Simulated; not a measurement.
## Charge state 0 of H_N in Be3N2 (P6_3/mmc)

One charge state (0) of a hydrogen on a lattice site in Be3N2 (P6_3/mmc), run in a cell of 120 host atoms with 1 N taken out and 1 H put in.

Method: plane-wave PAW DFT, PBEsol and r2SCAN; relaxation and single points of a defect supercell.

Most raw output is cut from this account.

## Step 1: The structure

The cell holds 120 atoms: 72 Be, 47 N and 1 H. Its edges and angles: a = 9.829 Å, b = 9.829 Å, c = 9.710 Å, α = 90.0°, β = 90.0°, γ = 120.0°. It derives from Be3N2 (space group P6_3/mmc). Nearest the centre at fractional (0.500, 0.500, 0.500): H112 at 0.00 Å, Be42 at 1.81 Å, Be70 at 1.81 Å, Be95 at 1.81 Å, Be94 at 1.81 Å, Be101 at 1.81 Å, Be6 at 1.81 Å, Be103 at 2.43 Å.

Screening for the image-charge correction: ε∞ = (4.54, 4.54, 5.47), ε0 = (11.71, 11.71, 32.82), from a response run on this crystal (DFPT, PBEsol) at that run's own cell.

The cell's shortest repeat is 9.7 Å.

## Step 2: Relaxing the atoms, PBEsol

Random displacements of about 0.05 Å break the site symmetry at the start, so that the relaxation can reach a distorted minimum if there is one. Forces are taken at one point at (¼, ¼, ¼).

A first try with fixed occupations did not converge (100 cycles in all, 53 s). This run has a Fermi–Dirac width of 0.01 eV.

File q0.relax_smeared/input.yaml:

```yaml
crystal:
  lattice:
    - [8.51188336, 4.91433815, 0.0]
    - [-8.51188336, 4.91433815, 0.0]
    - [0.0, 0.0, 9.71005664]
  atoms:
    - { symbol: Be, position: [0.0, 0.33333333, 0.07824696] }
    - { symbol: Be, position: [0.16666667, 0.16666667, 0.07824696] }
    - { symbol: Be, position: [0.33333333, 0.0, 0.07824696] }
    - { symbol: Be, position: [0.0, 0.16666667, 0.57824696] }
    - { symbol: Be, position: [0.16666667, 0.0, 0.57824696] }
    - { symbol: Be, position: [0.33333333, 0.33333333, 0.57824696] }
    - { symbol: Be, position: [0.0, 0.16666667, 0.92175304] }
    - { symbol: Be, position: [0.16666667, 0.0, 0.92175304] }
    - { symbol: Be, position: [0.33333333, 0.33333333, 0.92175304] }
    - { symbol: Be, position: [0.0, 0.33333333, 0.42175304] }
    - { symbol: Be, position: [0.16666667, 0.16666667, 0.42175304] }
    - { symbol: Be, position: [0.33333333, 0.0, 0.42175304] }
    - { symbol: Be, position: [0.0, 0.0, 0.25] }
    - { symbol: Be, position: [0.16666667, 0.33333333, 0.25] }
    - { symbol: Be, position: [0.33333333, 0.16666667, 0.25] }
    - { symbol: Be, position: [0.0, 0.0, 0.75] }
    - { symbol: Be, position: [0.16666667, 0.33333333, 0.75] }
    - { symbol: Be, position: [0.33333333, 0.16666667, 0.75] }
    - { symbol: "N", position: [0.0, 0.0, 0.0] }
    - { symbol: "N", position: [0.16666667, 0.33333333, 0.0] }
    - { symbol: "N", position: [0.33333333, 0.16666667, 0.0] }
    - { symbol: "N", position: [0.0, 0.0, 0.5] }
    - { symbol: "N", position: [0.16666667, 0.33333333, 0.5] }
    - { symbol: "N", position: [0.33333333, 0.16666667, 0.5] }
    - { symbol: "N", position: [0.0, 0.33333333, 0.25] }
    - { symbol: "N", position: [0.16666667, 0.16666667, 0.25] }
    - { symbol: "N", position: [0.33333333, 0.0, 0.25] }
    - { symbol: "N", position: [0.0, 0.16666667, 0.75] }
    - { symbol: "N", position: [0.16666667, 0.0, 0.75] }
    - { symbol: "N", position: [0.33333333, 0.33333333, 0.75] }
    - { symbol: Be, position: [0.0, 0.83333333, 0.07824696] }
    - { symbol: Be, position: [0.16666667, 0.66666667, 0.07824696] }
    - { symbol: Be, position: [0.33333333, 0.5, 0.07824696] }
    - { symbol: Be, position: [0.0, 0.66666667, 0.57824696] }
    - { symbol: Be, position: [0.16666667, 0.5, 0.57824696] }
    - { symbol: Be, position: [0.33333333, 0.83333333, 0.57824696] }
    - { symbol: Be, position: [0.0, 0.66666667, 0.92175304] }
    - { symbol: Be, position: [0.16666667, 0.5, 0.92175304] }
    - { symbol: Be, position: [0.33333333, 0.83333333, 0.92175304] }
    - { symbol: Be, position: [0.0, 0.83333333, 0.42175304] }
    - { symbol: Be, position: [0.16666667, 0.66666667, 0.42175304] }
    - { symbol: Be, position: [0.33333333, 0.5, 0.42175304] }
    - { symbol: Be, position: [0.0, 0.5, 0.25] }
    - { symbol: Be, position: [0.16666667, 0.83333333, 0.25] }
    - { symbol: Be, position: [0.33333333, 0.66666667, 0.25] }
    - { symbol: Be, position: [0.0, 0.5, 0.75] }
    - { symbol: Be, position: [0.16666667, 0.83333333, 0.75] }
    - { symbol: Be, position: [0.33333333, 0.66666667, 0.75] }
    - { symbol: "N", position: [0.0, 0.5, 0.0] }
    - { symbol: "N", position: [0.16666667, 0.83333333, 0.0] }
    - { symbol: "N", position: [0.33333333, 0.66666667, 0.0] }
    - { symbol: "N", position: [0.0, 0.5, 0.5] }
    - { symbol: "N", position: [0.16666667, 0.83333333, 0.5] }
    - { symbol: "N", position: [0.33333333, 0.66666667, 0.5] }
    - { symbol: "N", position: [0.0, 0.83333333, 0.25] }
    - { symbol: "N", position: [0.16666667, 0.66666667, 0.25] }
    - { symbol: "N", position: [0.33333333, 0.5, 0.25] }
    - { symbol: "N", position: [0.0, 0.66666667, 0.75] }
    - { symbol: "N", position: [0.16666667, 0.5, 0.75] }
    - { symbol: "N", position: [0.33333333, 0.83333333, 0.75] }
    - { symbol: Be, position: [0.5, 0.33333333, 0.07824696] }
    - { symbol: Be, position: [0.66666667, 0.16666667, 0.07824696] }
    - { symbol: Be, position: [0.83333333, 0.0, 0.07824696] }
    - { symbol: Be, position: [0.5, 0.16666667, 0.57824696] }
    - { symbol: Be, position: [0.66666667, 0.0, 0.57824696] }
    - { symbol: Be, position: [0.83333333, 0.33333333, 0.57824696] }
    - { symbol: Be, position: [0.5, 0.16666667, 0.92175304] }
    - { symbol: Be, position: [0.66666667, 0.0, 0.92175304] }
    - { symbol: Be, position: [0.83333333, 0.33333333, 0.92175304] }
    - { symbol: Be, position: [0.5, 0.33333333, 0.42175304] }
    - { symbol: Be, position: [0.66666667, 0.16666667, 0.42175304] }
    - { symbol: Be, position: [0.83333333, 0.0, 0.42175304] }
    - { symbol: Be, position: [0.5, 0.0, 0.25] }
    - { symbol: Be, position: [0.66666667, 0.33333333, 0.25] }
    - { symbol: Be, position: [0.83333333, 0.16666667, 0.25] }
    - { symbol: Be, position: [0.5, 0.0, 0.75] }
    - { symbol: Be, position: [0.66666667, 0.33333333, 0.75] }
    - { symbol: Be, position: [0.83333333, 0.16666667, 0.75] }
    - { symbol: "N", position: [0.5, 0.0, 0.0] }
    - { symbol: "N", position: [0.66666667, 0.33333333, 0.0] }
    - { symbol: "N", position: [0.83333333, 0.16666667, 0.0] }
    - { symbol: "N", position: [0.5, 0.0, 0.5] }
    - { symbol: "N", position: [0.66666667, 0.33333333, 0.5] }
    - { symbol: "N", position: [0.83333333, 0.16666667, 0.5] }
    - { symbol: "N", position: [0.5, 0.33333333, 0.25] }
    - { symbol: "N", position: [0.66666667, 0.16666667, 0.25] }
    - { symbol: "N", position: [0.83333333, 0.0, 0.25] }
    - { symbol: "N", position: [0.5, 0.16666667, 0.75] }
    - { symbol: "N", position: [0.66666667, 0.0, 0.75] }
    - { symbol: "N", position: [0.83333333, 0.33333333, 0.75] }
    - { symbol: Be, position: [0.5, 0.83333333, 0.07824696] }
    - { symbol: Be, position: [0.66666667, 0.66666667, 0.07824696] }
    - { symbol: Be, position: [0.83333333, 0.5, 0.07824696] }
    - { symbol: Be, position: [0.5, 0.66666667, 0.57824696] }
    - { symbol: Be, position: [0.66666667, 0.5, 0.57824696] }
    - { symbol: Be, position: [0.83333333, 0.83333333, 0.57824696] }
    - { symbol: Be, position: [0.5, 0.66666667, 0.92175304] }
    - { symbol: Be, position: [0.66666667, 0.5, 0.92175304] }
    - { symbol: Be, position: [0.83333333, 0.83333333, 0.92175304] }
    - { symbol: Be, position: [0.5, 0.83333333, 0.42175304] }
    - { symbol: Be, position: [0.66666667, 0.66666667, 0.42175304] }
    - { symbol: Be, position: [0.83333333, 0.5, 0.42175304] }
    - { symbol: Be, position: [0.5, 0.5, 0.25] }
    - { symbol: Be, position: [0.66666667, 0.83333333, 0.25] }
    - { symbol: Be, position: [0.83333333, 0.66666667, 0.25] }
    - { symbol: Be, position: [0.5, 0.5, 0.75] }
    - { symbol: Be, position: [0.66666667, 0.83333333, 0.75] }
    - { symbol: Be, position: [0.83333333, 0.66666667, 0.75] }
    - { symbol: "N", position: [0.5, 0.5, 0.0] }
    - { symbol: "N", position: [0.66666667, 0.83333333, 0.0] }
    - { symbol: "N", position: [0.83333333, 0.66666667, 0.0] }
    - { symbol: H, position: [0.5, 0.5, 0.5] }
    - { symbol: "N", position: [0.66666667, 0.83333333, 0.5] }
    - { symbol: "N", position: [0.83333333, 0.66666667, 0.5] }
    - { symbol: "N", position: [0.5, 0.83333333, 0.25] }
    - { symbol: "N", position: [0.66666667, 0.66666667, 0.25] }
    - { symbol: "N", position: [0.83333333, 0.5, 0.25] }
    - { symbol: "N", position: [0.5, 0.66666667, 0.75] }
    - { symbol: "N", position: [0.66666667, 0.5, 0.75] }
    - { symbol: "N", position: [0.83333333, 0.83333333, 0.75] }
  host:
    repeats: [2, 2, 1]
    atoms:
      - { symbol: Be, position: [0.0, 0.66666667, 0.07824696] }
      - { symbol: Be, position: [0.33333333, 0.33333333, 0.07824696] }
      # ... 28 more atoms of the perfect host
basis:
  ecutwfc: 420
  xc_grid: 2
hamiltonian:
  xc: pbesol
kpoints:
  mp_grid: { grid: [1, 1, 1], shift: [0.25, 0.25, 0.25] }
scf:
  occupations: { method: fermi_dirac, width: 0.01 }
  max_iter: 100
output:
  forces: true
  charged_corrections:
    epsilon: [4.54, 4.54, 5.47]
    static_epsilon: [11.71, 11.71, 32.82]
    defect_position: [0.5, 0.5, 0.5]
relax:
  f_tol: 0.02
  max_steps: 80
  random_displacement: { amplitude: 0.05, seed: 9431 }
checkpoint:
  write: "../q0.relax_smeared.run"
  compress: false
  write_wavefunctions: true
  write_every: 100000
```

Command:

```console
> dft run input.yaml --threads 4 --pin off --max-ram 7536MiB --backend cpu --events-out ev --progress --plain --runs-dir out
```

Elapsed: 3.4 min, on 4 threads of Arm Neoverse V2, shared host; peak memory 1.7 GiB; 13 min of CPU time.

The steps of the relaxation:

```
step  energy less that of the first step (eV)  largest force component (eV/Å)
   1                                   0.0000                          1.6060
   2                                  -2.2891                          1.0343
   3                                  -3.1979                          0.8170
   4                                  -3.5779                          0.4007
   5                                  -3.4812                          0.9587
   6                                  -3.7446                          0.1102
   7                                  -3.7587                          0.1421
   8                                  -3.7802                          0.4235
   9                                  -3.8564                          0.9164
  10                                  -4.1572                          1.4186
  11                                  -4.4568                          0.9871
  12                                  -4.6293                          0.3620
  13                                  -4.6827                          0.2500
  14                                  -4.7025                          0.1127
  15                                  -4.6810                          0.3969
  16                                  -4.7119                          0.0538
  17                                  -4.7147                          0.0207
  18                                  -4.7150                          0.0184
```

Relaxation steps 5, 15 were tried and not accepted.

The atoms that moved most (Å, from the sites as typed, ahead of the random displacement, the mean shift of all atoms taken out):

```csv
atom,dx,dy,dz,length
H112,0.000,0.846,0.459,0.963
Be42,0.088,-0.171,-0.037,0.196
Be70,-0.088,-0.171,-0.037,0.196
Be103,0.000,-0.069,0.174,0.187
Be101,0.000,0.172,0.071,0.186
Be94,-0.063,0.142,0.024,0.157
Be95,0.063,0.142,0.024,0.157
Be6,0.000,-0.136,-0.077,0.156
```

The largest force component ends at 0.0184 eV/Å, within the tolerance of 0.02 eV/Å. The energy fell by 4.72 eV, counted from the randomly displaced start.

Neighbours of H112 at the end:

```csv
atom,distance (Å)
Be101,1.498
Be94,1.521
Be95,1.521
Be106,2.133
N114,2.279
N113,2.279
N118,2.428
N119,2.428
```

## Step 3: Levels and charges at this geometry

Defect states can disperse in a cell of this size, so the energy is taken again at a 2×2×2 shifted mesh, on the relaxed structure. This run also reports how far each state near the gap is spread.

The sampling is now a 2×2×2 shifted mesh.

File q0.point/input.yaml:

```yaml
crystal:
  checkpoint: "../q0.relax_smeared.run"
  host: checkpoint
basis:
  ecutwfc: 420
  xc_grid: 2
hamiltonian:
  xc: pbesol
kpoints:
  mp_grid: { grid: [2, 2, 2], shift: [0.5, 0.5, 0.5] }
scf:
  occupations: { method: fermi_dirac, width: 0.01 }
  max_iter: 100
output:
  forces: true
  eigenvalues: true
  charged_corrections:
    epsilon: [4.54, 4.54, 5.47]
    static_epsilon: [11.71, 11.71, 32.82]
    defect_position: [0.5, 0.5, 0.5]
  eigenstates: { localisation: true }
  populations: true
  band_densities: [{ bands: [v1, v1] }, { bands: [c1, c1] }]
  write_density: true
  write_potential: true
  volumetric_format: npy
checkpoint:
  read: "../q0.relax_smeared.run"
  write: "../q0.point.run"
  compress: false
  write_wavefunctions: false
  write_every: 100000
```

It took 1.8 min on 4 threads; peak memory 4.6 GiB.

Under PBEsol at a 2×2×2 shifted mesh the largest force component on this structure is 0.04 eV/Å.

States next to the filling edge at the first k-point, on the run's own zero (eigenstates.tsv). The participation number counts the atoms that a state is spread over, of 120; bands count from 0.

```csv
spin,band,energy (eV),occupation,participation,largest share on,share
both,184,7.168,2.00,50.0,N57,0.05
both,185,7.223,2.00,62.7,N57,0.03
both,186,7.255,2.00,57.9,N56,0.03
both,187,7.255,2.00,57.7,N26,0.04
both,188,7.516,2.00,61.2,N26,0.03
both,189,9.552,2.00,12.2,Be42,0.15
both,190,11.819,0.00,22.9,Be6,0.10
both,191,11.925,0.00,23.1,Be94,0.09
both,192,12.159,0.00,106.3,Be42,0.02
both,193,12.202,0.00,84.7,Be107,0.02
both,194,12.366,0.00,79.7,Be47,0.03
```

Under PBEsol at the first k-point of a 2×2×2 shifted mesh, the highest filled state is spread over 12 of 120 atoms, and the lowest empty one, 2.27 eV above it, is spread over 23 of 120 atoms.

Löwdin populations of the atoms near the centre, and their excess over far atoms of the same element, which can also hold differences between inequivalent host sites (the log counts sites from 0):

```csv
atom,distance from the centre (Å),electrons,excess
H112,0.96,1.634,-
Be70,1.84,0.730,0.210
Be42,1.84,0.730,0.210
Be6,1.90,0.678,0.158
Be95,1.93,0.518,-0.002
Be94,1.94,0.518,-0.002
Be101,1.94,0.523,0.003
Be103,2.25,0.566,0.046
```

Smooth density of the highest filled band in the ac plane at fractional y = 0.500, through the centre, with atoms of Be and N within 0.45 Å of it.

Ten steps, logarithmic in the rise over the least value, from '_' (0.00 Å⁻³) to '@' (0.13 Å⁻³), each cell a mean:
```
________________________..::::__________________________
__________________________........______________________
__________________________......______......____________
________________________......______..::::..____________
______________________........______..--::..____________
________________________....__..::--==--::..____________
______________________________..::==++--..______________
____________________......________..--::..______________
__________________::------..__......__....______________
________________..--++++++--__::----::....______________
....____________::++**####++::..----::__________________
::..______......::**%%%%%%##++::......______________..::
..______..::----::**@@@@@@%%##++==::________________..::
________..::==++**++%%@@@@@@%%##++--..________________..
________..::==++**==**%%@@@@%%##**==::__________________
________....--==++==--**##%%%%##++--..__________________
______________..==####====****++::______________________
__________..::==**%%@@##++====::..______________________
__________::==**%%##********++==::..____________________
________..::==**##++::====++==--::..____________________
________..::--++++==__..::::::..________________________
__________..::----::________..__________________________
______________..________..====::________________________
________________________::++++::________________________
```
Columns run along a (9.8 Å), rows up along c (9.7 Å). Atoms in or near the plane, at fractional coordinates: Be at (0.33, 0.08), Be at (0.17, 0.58), Be at (0.17, 0.92), Be at (0.32, 0.42), Be at (0.00, 0.25), Be at (0.00, 0.75), N at (0.00, 0.00), N at (0.00, 0.50), N at (0.33, 0.25), N at (0.17, 0.75), Be at (0.83, 0.08), Be at (0.68, 0.58), Be at (0.67, 0.92), Be at (0.84, 0.42) and more.

(Continued in part 2 of 2.)

[Logs are printed without paths, hosts, clocks, repeated set-up lines and the standing remarks that a program may print on its own settings, such as how far it seeks lower states.]

[Hosts, paths, dates, database ids (printed as entryN), source tags and the programs' standing remarks are cut or masked in the printed files.]

[A defect's name tells the site on which it was built; relaxed atoms can leave that site.]

[For some hosts the program warned that the k-mesh of the response run may be too coarse for force constants and the static dielectric constant; such warnings are not shown here.]
